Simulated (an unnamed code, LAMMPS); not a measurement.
# Glassy 38BaO-62TiO2 (mol %) (110 atoms): from LDA to hybrid functionals

What does exact exchange change in glassy 38BaO-62TiO2 (mol %) (110 atoms)?

Program: the unnamed code. Level of theory: Kohn-Sham DFT, PBE, PAW (set soft_2), plane waves. Results are calculated unless marked as measured.

This is a report of a sequence of runs, with most program output left out.

### 1. The starting structure

The cell holds 110 atoms: 16 Ba, 26 Ti and 68 O. Its edges and angles: a = 11.891 Å, b = 11.891 Å, c = 11.891 Å, α = 90.0°, β = 90.0°, γ = 90.0°. 110 atoms (16 Ba, 26 Ti, 68 O) placed at random at 4.67 g/cm³, melted at 4000 K for 10 ps at fixed volume with the Morse and Coulomb pair potential with partial charges (Pedone, Malavasi, Menziani, Cormack and Segre, J. Phys. Chem. B 110, 11780 (2006)). Quenched from 4000 K to 300 K at 20 K/ps and fixed volume, held 10 ps at zero pressure, then minimised at fixed cell.

Limits known from the start: The quench rate of 20 K/ps is many orders above laboratory rates, so the cell is likely richer in defects and strain than a real sample. The starting topology of bonds comes from the classical model, and needn't be the one that DFT or experiment would give. Only the Γ point is sampled, in a cell whose shortest periodic width is 12 Å. The levels lack spin–orbit coupling, which is large for the heavy elements here.

### 2. How the cell was made

A classical potential makes the cell, at a small fraction of what the same run would cost in DFT.

This step: classical MD, Morse and Coulomb pair potential with partial charges (Pedone, Malavasi, Menziani, Cormack and Segre, J. Phys. Chem. B 110, 11780 (2006)) (LAMMPS 22 Jul 2025 - Update 4).

in.lmp

```
# melt-quench of Ba16Ti26O68
units metal
atom_style charge
boundary p p p
region box block 0 11.7178 0 11.7178 0 11.7178
create_box 3 box
mass 1 137.3270   # Ba
mass 2 47.8670   # Ti
mass 3 15.9990   # O
create_atoms 1 random 16 364961 NULL overlap 1.5 maxtry 2000
create_atoms 2 random 26 364968 NULL overlap 1.5 maxtry 2000
create_atoms 3 random 68 364975 NULL overlap 1.5 maxtry 2000
pair_style hybrid/overlay pedone 5.5 coul/long 8.0
pair_coeff * * coul/long
pair_coeff 1 3 pedone 0.065011 1.547596 3.393410 5   # Ba-O
pair_coeff 2 3 pedone 0.024235 2.254703 2.708943 1   # Ti-O
pair_coeff 3 3 pedone 0.042395 1.379316 3.618701 22   # O-O
set type 1 charge 1.2
set type 2 charge 2.4
set type 3 charge -1.2
kspace_style pppm 1.0e-4
neigh_modify delay 0 every 1 check yes
thermo_style custom step time temp pe press density
thermo_modify norm yes
timestep 0.002
thermo 100
min_style cg
minimize 1e-4 1e-4 200 2000
reset_timestep 0
velocity all create 4000 364962 mom yes dist gaussian
fix lim all nve/limit 0.05
fix lan all langevin 4000 4000 0.2 364963 zero yes
thermo 500
run 1000 post no
# [... 10 lines left out ...]
thermo 1666
fix md all npt temp 300 300 0.2 iso 0 0 2
run 5000 post no
unfix md
thermo 100
min_style cg
minimize 0 1e-3 2000 20000
write_dump all custom glass.dump id type xs ys zs modify sort id
```

Command:

```sh
> lmp -in in.lmp -log none -nocite
```

### 3. Plane-wave single point

This run is the reference for what follows, at a cutoff of 420 eV.

input.yaml

```yaml
crystal:
  lattice:
    - [11.89054, 0.0, 0.0]
    - [0.0, 11.89054, 0.0]
    - [0.0, 0.0, 11.89054]
  atoms:
    - { symbol: Ba, position: [0.10246, 0.82659, 0.66328] }
    - { symbol: Ba, position: [0.30773, 0.54684, 0.6124] }
    - { symbol: Ba, position: [0.65959, 0.16516, 0.65676] }
    - { symbol: Ba, position: [0.45796, 0.59228, 0.00658] }
    - { symbol: Ba, position: [0.05826, 0.25891, 0.43918] }
    - { symbol: Ba, position: [0.27557, 0.32159, 0.98473] }
    - { symbol: Ba, position: [0.50957, 0.31842, 0.23838] }
    - { symbol: Ba, position: [0.97604, 0.5639, 0.1647] }
    - { symbol: Ba, position: [0.53539, 0.84161, 0.56502] }
    - { symbol: Ba, position: [0.37687, 0.78548, 0.30531] }
    - { symbol: Ba, position: [0.71347, 0.85752, 0.16704] }
    - { symbol: Ba, position: [0.88772, 0.4209, 0.75897] }
    - { symbol: Ba, position: [0.24683, 0.45864, 0.24432] }
    - { symbol: Ba, position: [0.49715, 0.09611, 0.04782] }
    - { symbol: Ba, position: [0.60516, 0.54415, 0.67059] }
    - { symbol: Ba, position: [0.30712, 0.80616, 0.85699] }
    - { symbol: Ti, position: [0.01835, 0.55212, 0.51025] }
    - { symbol: Ti, position: [0.97013, 0.09502, 0.68306] }
    - { symbol: Ti, position: [0.60233, 0.83465, 0.84169] }
    - { symbol: Ti, position: [0.50957, 0.33877, 0.82733] }
    - { symbol: Ti, position: [0.56185, 0.57078, 0.358] }
    - { symbol: Ti, position: [0.76857, 0.39202, 0.45392] }
    - { symbol: Ti, position: [0.77599, 0.04559, 0.91234] }
    - { symbol: Ti, position: [0.8393, 0.75262, 0.69027] }
    - { symbol: Ti, position: [0.40588, 0.2689, 0.53352] }
    - { symbol: Ti, position: [0.27406, 0.10236, 0.26511] }
    - { symbol: Ti, position: [0.39133, 0.06992, 0.76967] }
    - { symbol: Ti, position: [0.79897, 0.70716, 0.41572] }
    - { symbol: Ti, position: [0.08252, 0.75841, 0.36661] }
    - { symbol: Ti, position: [0.14839, 0.31966, 0.70881] }
    - { symbol: Ti, position: [0.1619, 0.06862, 0.89495] }
    - { symbol: Ti, position: [0.72803, 0.33533, 0.98893] }
    - { symbol: Ti, position: [0.25871, 0.03125, 0.55179] }
    - { symbol: Ti, position: [0.825, 0.98129, 0.47332] }
    - { symbol: Ti, position: [0.9934, 0.25268, 0.05661] }
    - { symbol: Ti, position: [0.01138, 0.00529, 0.26757] }
    - { symbol: Ti, position: [0.78999, 0.19436, 0.24124] }
    - { symbol: Ti, position: [0.12021, 0.5603, 0.90002] }
    - { symbol: Ti, position: [0.56164, 0.05646, 0.36314] }
    - { symbol: Ti, position: [0.96865, 0.83703, 0.98075] }
    - { symbol: Ti, position: [0.1883, 0.83826, 0.1073] }
    - { symbol: Ti, position: [0.79197, 0.63064, 0.94116] }
    - { symbol: O, position: [0.93442, 0.79993, 0.82717] }
    - { symbol: O, position: [0.72485, 0.30662, 0.14586] }
    - { symbol: O, position: [0.0751, 0.44698, 0.607] }
    - { symbol: O, position: [0.78672, 0.62892, 0.78821] }
    - { symbol: O, position: [0.09351, 0.16835, 0.98752] }
    - { symbol: O, position: [0.14486, 0.937, 0.97904] }
    - { symbol: O, position: [0.65606, 0.94974, 0.93742] }
    - { symbol: O, position: [0.96998, 0.5596, 0.92526] }
    - { symbol: O, position: [0.50216, 0.73458, 0.78088] }
    - { symbol: O, position: [0.68809, 0.65349, 0.32528] }
    - { symbol: O, position: [0.90757, 0.16986, 0.15001] }
    - { symbol: O, position: [0.3307, 0.78981, 0.0727] }
    - { symbol: O, position: [0.70982, 0.16961, 0.96698] }
    - { symbol: O, position: [0.11021, 0.05921, 0.57834] }
    - { symbol: O, position: [0.00798, 0.90012, 0.16031] }
    - { symbol: O, position: [0.50836, 0.33807, 0.99522] }
    - { symbol: O, position: [0.38844, 0.11855, 0.61468] }
    - { symbol: O, position: [0.2408, 0.96054, 0.19909] }
    - { symbol: O, position: [0.10979, 0.11666, 0.26914] }
    - { symbol: O, position: [0.47427, 0.55863, 0.23976] }
    - { symbol: O, position: [0.86, 0.73102, 0.03665] }
    - { symbol: O, position: [0.88074, 0.05179, 0.33282] }
    - { symbol: O, position: [0.503, 0.96082, 0.77671] }
    - { symbol: O, position: [0.8828, 0.8784, 0.58936] }
    - { symbol: O, position: [0.79661, 0.85465, 0.38704] }
    - { symbol: O, position: [0.66109, 0.35782, 0.84109] }
    - { symbol: O, position: [0.16301, 0.73875, 0.24302] }
    - { symbol: O, position: [0.6745, 0.02407, 0.48129] }
    - { symbol: O, position: [0.65305, 0.72127, 0.94803] }
    - { symbol: O, position: [0.88453, 0.30928, 0.96679] }
    - { symbol: O, position: [0.13223, 0.67718, 0.48238] }
    - { symbol: O, position: [0.30336, 0.89961, 0.49385] }
    - { symbol: O, position: [0.64015, 0.44865, 0.39946] }
    - { symbol: O, position: [0.13546, 0.41853, 0.82614] }
    - { symbol: O, position: [0.87834, 0.96378, 0.98304] }
    - { symbol: O, position: [0.21947, 0.53753, 0.01155] }
    [... 26 atom lines left out ...]
    - { symbol: O, position: [0.52036, 0.18745, 0.44485] }
    - { symbol: O, position: [0.27272, 0.12035, 0.42273] }
    - { symbol: O, position: [0.86797, 0.50453, 0.46357] }
    - { symbol: O, position: [0.4336, 0.07533, 0.26868] }
    - { symbol: O, position: [0.83487, 0.0873, 0.78113] }
    - { symbol: O, position: [0.302, 0.22868, 0.18321] }
kpoints:
  mp_grid: { grid: [1, 1, 1] }
hamiltonian:
  xc: pbe
scf:
  occupations: { method: gaussian, width: 0.05 }
output:
  forces: true
  stress: true
  populations: true
  dos:
    method: { smearing: { sigma: 0.08 } }
    de: 0.1
    projected: { site_lists: { Ba: [Ba], O: [O], Ti: [Ti] } }
  eigenvalues: true
  write_density: true
  write_potential: true
  volumetric_format: npy
```

Command:

```sh
> dft run input.yaml --threads 4 --pin off --max-ram 8192MiB --backend cpu --events-out ev --progress --plain --runs-dir out
```

Run time: 56 s. Hardware: 4 threads of Arm Neoverse V1, shared host; peak memory 2.6 GiB; 3.7 min of CPU time.

Read from the output:

```yaml
free_energy: -198924.2775 eV
free_energy_per_atom: -1808.4025 eV/atom
scf_cycles: 12
pressure: 2.673 GPa
r_m_s_force_component: 0.7506 eV/Å
longest_force: 2.762 eV/Å
fermi_energy: 8.615 eV
spacing_of_highest_filled_and_lowest_empty_level: 2.338 eV
spilling_of_the_projection: 0.007576
```

The r.m.s. force component of 0.75 eV/Å and the pressure of 2.7 GPa set the scale for the differences below.

### 4. Functional HSE06

HSE06 mixes in a quarter of exact exchange at short range, which counters self-interaction, at a higher cost.

This step: Kohn-Sham DFT, HSE06, PAW (set soft_2), plane waves (unnamed code).

Edit input.yaml of step 3 so:

```diff
@@ -10,3 +10,3 @@
 hamiltonian:
-  xc: pbe
+  xc: hse06
 scf:
@@ -22,4 +22 @@
   eigenvalues: true
-  write_density: true
-  write_potential: true
-  volumetric_format: npy
```

It took 18 min on 4 threads; peak memory 6 GiB.

The program notes that the band table was not solved further than the SCF left it, it cut back its work space to fit the memory limit, the exchange threshold is loose for the stress and the SCF threshold is loose for the stress. Further notices: product built on unsolved table.

Forces differ from the reference by 169 meV/Å r.m.s., 23 % of their size; the pressure by -4.1 GPa and the gap by +1.5 eV. It took 18 min and 28 cycles; the reference's time can't be set against it, since the two runs asked for unlike analyses.

Read from the output:

- free energy: -198977.1105 eV
- free energy per atom: -1808.8828 eV/atom
- SCF cycles: 28
- pressure: -1.469 GPa
- r.m.s. force component: 0.6837 eV/Å
- longest force: 3.01 eV/Å
- Fermi energy: 8.402 eV
- gap (highest filled to lowest empty level): 3.822 eV
- spilling of the projection: 0.007477

Length of the force by element and coordination:

```csv
element,coordination,atoms,mean length of the force (eV/Å),spread,least,most
Ba,all,16,0.932,0.299,0.561,1.54
Ba,6,1,1.28,0,1.28,1.28
Ba,7,4,0.990,0.326,0.561,1.32
Ba,8,7,0.865,0.296,0.601,1.54
Ba,9,4,0.905,0.239,0.610,1.23
O,all,68,1.04,0.459,0.124,2.16
O,2,3,0.850,0.457,0.205,1.21
O,3,21,1.13,0.51,0.209,2.16
O,4,34,1.000,0.435,0.124,1.88
O,5,9,1.12,0.362,0.536,1.63
O,6,1,0.513,0,0.513,0.513
Ti,all,26,1.27,0.586,0.217,3.01
Ti,4,6,1.22,0.534,0.217,1.77
Ti,5,14,1.21,0.614,0.528,3.01
Ti,6,6,1.47,0.521,0.451,2.17
```

Löwdin charges by element and coordination (they lack the spilled electrons, 0.060 e an atom on average):

```csv
element,coordination,atoms,mean charge (e),spread,least,most
Ba,all,16,1.78,0.0081,1.77,1.79
Ba,6,1,1.77,0,1.77,1.77
Ba,7,4,1.78,0.0098,1.77,1.79
Ba,8,7,1.78,0.0083,1.77,1.79
Ba,9,4,1.78,0.0048,1.77,1.79
O,all,68,-0.866,0.0945,-1.10,-0.696
O,2,3,-0.730,0.0402,-0.786,-0.696
O,3,21,-0.792,0.0437,-0.864,-0.723
O,4,34,-0.898,0.0731,-1.05,-0.774
O,5,9,-0.936,0.0914,-1.06,-0.809
O,6,1,-1.10,0,-1.10,-1.10
Ti,all,26,1.42,0.0478,1.34,1.51
Ti,4,6,1.39,0.0333,1.34,1.43
Ti,5,14,1.43,0.0401,1.34,1.49
Ti,6,6,1.46,0.0479,1.40,1.51
```

States in the cell by windows of 0.5 eV, zero at the Fermi level; the larger projections on atomic orbitals stand beside the total:

```
from (eV)  to (eV)  total   O p  Ti d
      -10     -7.5    0.0   0.0   0.0
     -7.5       -7    0.3   0.2   0.1
       -7     -6.5   25.0  17.7   5.8
     -6.5       -6   43.7  31.5   9.6
       -6     -5.5   51.6  38.7  10.1
     -5.5       -5   47.8  37.7   7.3
       -5     -4.5   45.6  37.4   5.5
     -4.5       -4   45.9  39.2   4.3
       -4     -3.5   45.5  40.1   3.2
     -3.5       -3   37.8  34.3   1.9
       -3     -2.5   38.5  35.7   1.4
     -2.5       -2   22.0  20.7   0.7
       -2     -1.5    4.3   4.1   0.1
     -1.5      1.5    0.0   0.0   0.0
      1.5        2    3.1   0.2   2.8
        2      2.5   18.4   1.3  14.8
      2.5        3   31.8   2.8  22.6
```

The curve was stored every 0.100 eV, coarse against its broadening of 0.08 eV, so these counts are rough.

Between -26 and -10 eV lie 232 more states.

The stored curve holds about 640 of the 880 electrons; the rest, give or take the few that broadening carries across the Fermi level, lie in deeper levels below its range.

The levels nearest the highest filled one (over half full), pooled over k-points and spins:

| level less the highest filled one (eV) | occupation |
| --- | --- |
| -0.325 | 2 |
| -0.302 | 2 |
| -0.204 | 2 |
| -0.114 | 2 |
| -0.0884 | 2 |
| 0 | 2 |
| 3.82 | 0 |
| 3.90 | 0 |
| 3.94 | 0 |
| 4.05 | 0 |
| 4.10 | 0 |
| 4.16 | 0 |

### 5. Functional r2SCAN (500 eV)

The meta-GGA r2SCAN uses the kinetic energy density as well as the density and its gradient. Besides, the cutoff goes from 420 to 500 eV.

This step: Kohn-Sham DFT, r2SCAN, PAW (set soft_2), plane waves (unnamed code).

Edit input.yaml of step 4 so:

```diff
@@ -10,3 +10,3 @@
 hamiltonian:
-  xc: hse06
+  xc: r2scan
 scf:
```

The job ended after 2 min (4 threads; peak memory 5.2 GiB; 7.7 min of CPU time).

Forces differ from the reference by 71 meV/Å r.m.s., 9.5 % of their size; the pressure by -2.9 GPa and the gap by +0.31 eV. It took 2 min and 13 cycles; the reference's time can't be set against it, since the two runs asked for unlike analyses.

### 6. Functional LDA

LDA has no gradient correction and tends to overbind.

This step: Kohn-Sham DFT, LDA, PAW (set soft_2), plane waves (unnamed code).

Edit input.yaml of step 5 so:

```diff
@@ -10,3 +10,3 @@
 hamiltonian:
-  xc: r2scan
+  xc: lda
 scf:
```

Run time: 53 s. Hardware: 4 threads; peak memory 2.5 GiB.

Forces differ from the reference by 175 meV/Å r.m.s., 23 % of their size; the pressure by -8.3 GPa and the gap by -0.052 eV.

### 7. Functional PBEsol

PBEsol restores the gradient expansion of exchange for slowly varying densities and usually gives shorter bonds in solids than PBE.

This step: Kohn-Sham DFT, PBEsol, PAW (set soft_2), plane waves (unnamed code).

Edit input.yaml of step 6 so:

```diff
@@ -10,3 +10,3 @@
 hamiltonian:
-  xc: lda
+  xc: pbesol
 scf:
```

Run time: 55 s. Hardware: 4 threads; peak memory 2.6 GiB; 3.5 min of CPU time.

Forces differ from the reference by 84 meV/Å r.m.s., 11 % of their size; the pressure by -4.4 GPa and the gap by -0.0073 eV.

### 8. With accuracy = "high" and hamiltonian.dispersion = "d3bj"

Changed here: accuracy = "high" and hamiltonian.dispersion = "d3bj".

This step: Kohn-Sham DFT, PBE+D3(BJ), PAW (set soft_2), plane waves (unnamed code).

input.yaml, the sections that differ from step 7:

```yaml
hamiltonian:
  xc: pbe
  dispersion: d3bj
output:
  forces: true
  stress: true
  populations: true
  dos:
    method: { smearing: { sigma: 0.1 } }
    de: 0.1
    projected: { site_lists: { Ba: [Ba], O: [O], Ti: [Ti] } }
  eigenvalues: true
accuracy: high
# crystal, kpoints, scf: as in step 7
```

Wall time 65 s (4 threads); peak memory 2.8 GiB.

Forces differ from the reference by 9.4 meV/Å r.m.s., 1.3 % of their size; the pressure by -2.2 GPa.

### 9. Cost against change

Differences are against the plane-wave reference (Kohn-Sham DFT, PBE, PAW (set soft_2), plane waves), whose r.m.s. force component is 0.751 eV/Å. Times are for 4 threads of Arm Neoverse V1, shared host. The reference's time includes grids, which some other runs skip.

```
                                                  run  Δ force, r.m.s. (meV/Å)  share of r.m.s. force (%)  Δ pressure (GPa)  Δ gap (eV)  cycles    time  host memory (GiB)
                                            reference                        -                          -                 -           -      12    56 s                2.6
                                     functional HSE06                      169                       22.6             -4.14        1.48      28  18 min                6.0
                           functional r2SCAN (500 eV)                     71.3                       9.50             -2.85       0.314      13   2 min                5.2
                                       functional LDA                      175                       23.3             -8.29     -0.0519      13    53 s                2.5
                                    functional PBEsol                     84.2                       11.2             -4.41     -0.0073      13    55 s                2.6
accuracy = "high" and hamiltonian.dispersion = "d3bj"                     9.42                       1.26             -2.22           0      16    65 s                2.8
```

(Continued in part 2 of 2.)

[Logs are printed without paths, hosts, clocks, repeated set-up lines and the standing remarks that a program may print on its own settings, such as how far it seeks lower states.]

[Hosts, paths, dates, database ids (printed as entryN), source tags and the programs' standing remarks are cut or masked in the printed files.]
